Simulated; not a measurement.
# Au (Fm-3m, 1 atom in the cell): heat capacity C_V against temperature, fitted and tested on a withheld row

The database entry behind the starting cell differs from later determinations by our own check (0.1 to 0.3 % short, probably kX units), so it need not match the best structure at ambient conditions.

System: Au (Fm-3m, 1 atom in the cell), 1 Au in the cell. Cell as run: a = 2.887, b = 2.887, c = 2.887 Å, angles 60.0, 60.0, 60.0°, 1 atoms. From the study “Lattice dynamics of Au (Fm-3m, 1 atom in the cell)”.

Method: DFT PBEsol, scalar-relativistic, plane waves, PAW. Settings shared by all rows: cutoff 420 eV, 24×24×24 k-mesh, 4×4×4 q-mesh, Methfessel-Paxton occupations, smearing width 0.2 eV. Spin-orbit coupling is left out, which can matter for the heavy elements here. These are harmonic frequencies at zero temperature: anharmonic shifts, linewidths and thermal expansion are left out.

Harmonic thermodynamic functions per atom, from the density of states. Interpolated from a 4×4×4 q mesh.

The table, with one value held back:

| temperature (K) | heat capacity C_V (J/mol-atom/K) |
| --- | --- |
| 0 | 0.00 |
| 50 | 14.93 |
| 100 | 21.50 |
| 200 | ? |
| 300 | 24.51 |
| 400 | 24.70 |
| 500 | 24.79 |
| 600 | 24.83 |
| 700 | 24.86 |
| 800 | 24.88 |
| 900 | 24.89 |
| 1000 | 24.90 |

Q: Choose a law, fit it, and give the withheld heat capacity C_V (temperature = 200 K).

**Law.** At high temperature the harmonic heat capacity approaches 3R as C_V = 3R (1 − Θ²/20T² + b/T⁴), a parabola in 1/T², with Θ the second-moment Debye temperature. Only rows above 0.85 × 3R are used. In symbols, C_V = c0 + c1 w + c2 w², w = 10⁴/T², with heat capacity C_V in J/mol-atom/K.

**Fit.** Least squares on 9 rows gives c0 = 24.9401, c1 = -3.9011 and c2 = 0.46101.

| temperature (K) | w | computed | fit | computed − fit |
| --- | --- | --- | --- | --- |
| 100 | 1 | 21.50 | 21.500 | 0.000 |
| 300 | 0.11111 | 24.51 | 24.512 | -0.002 |
| 400 | 0.0625 | 24.70 | 24.698 | 0.002 |
| 500 | 0.04 | 24.79 | 24.785 | 0.005 |
| 600 | 0.027778 | 24.83 | 24.832 | -0.002 |
| 700 | 0.020408 | 24.86 | 24.861 | -0.001 |
| 800 | 0.015625 | 24.88 | 24.879 | 0.001 |
| 900 | 0.012346 | 24.89 | 24.892 | -0.002 |
| 1000 | 0.01 | 24.90 | 24.901 | -0.001 |

The intercept, 24.94, stands against 3R = 24.94 J/(mol K). From the linear term, Θ = √(−20 × 10⁴ c1 / c0) = 177 K.

**Prediction.** At temperature = 200 K, w = 0.25, so the law predicts 23.994 J/mol-atom/K. The computed value is 24.00 J/mol-atom/K, within one unit of its last digit of the prediction. The row lies between fitted rows, so this is an interpolation. The miss is of the size of the rounding of the printed values.

The run (DFPT phonons, PBEsol, Au, 1 atom, k-mesh 24×24×24, cutoff 420 eV, q-mesh 4×4×4) took 4.8 min on 4 threads of Arm Neoverse V2, shared host.

[Hosts, paths, dates, database ids (printed as entryN), source tags and the programs' standing remarks are cut or masked in the printed files.]
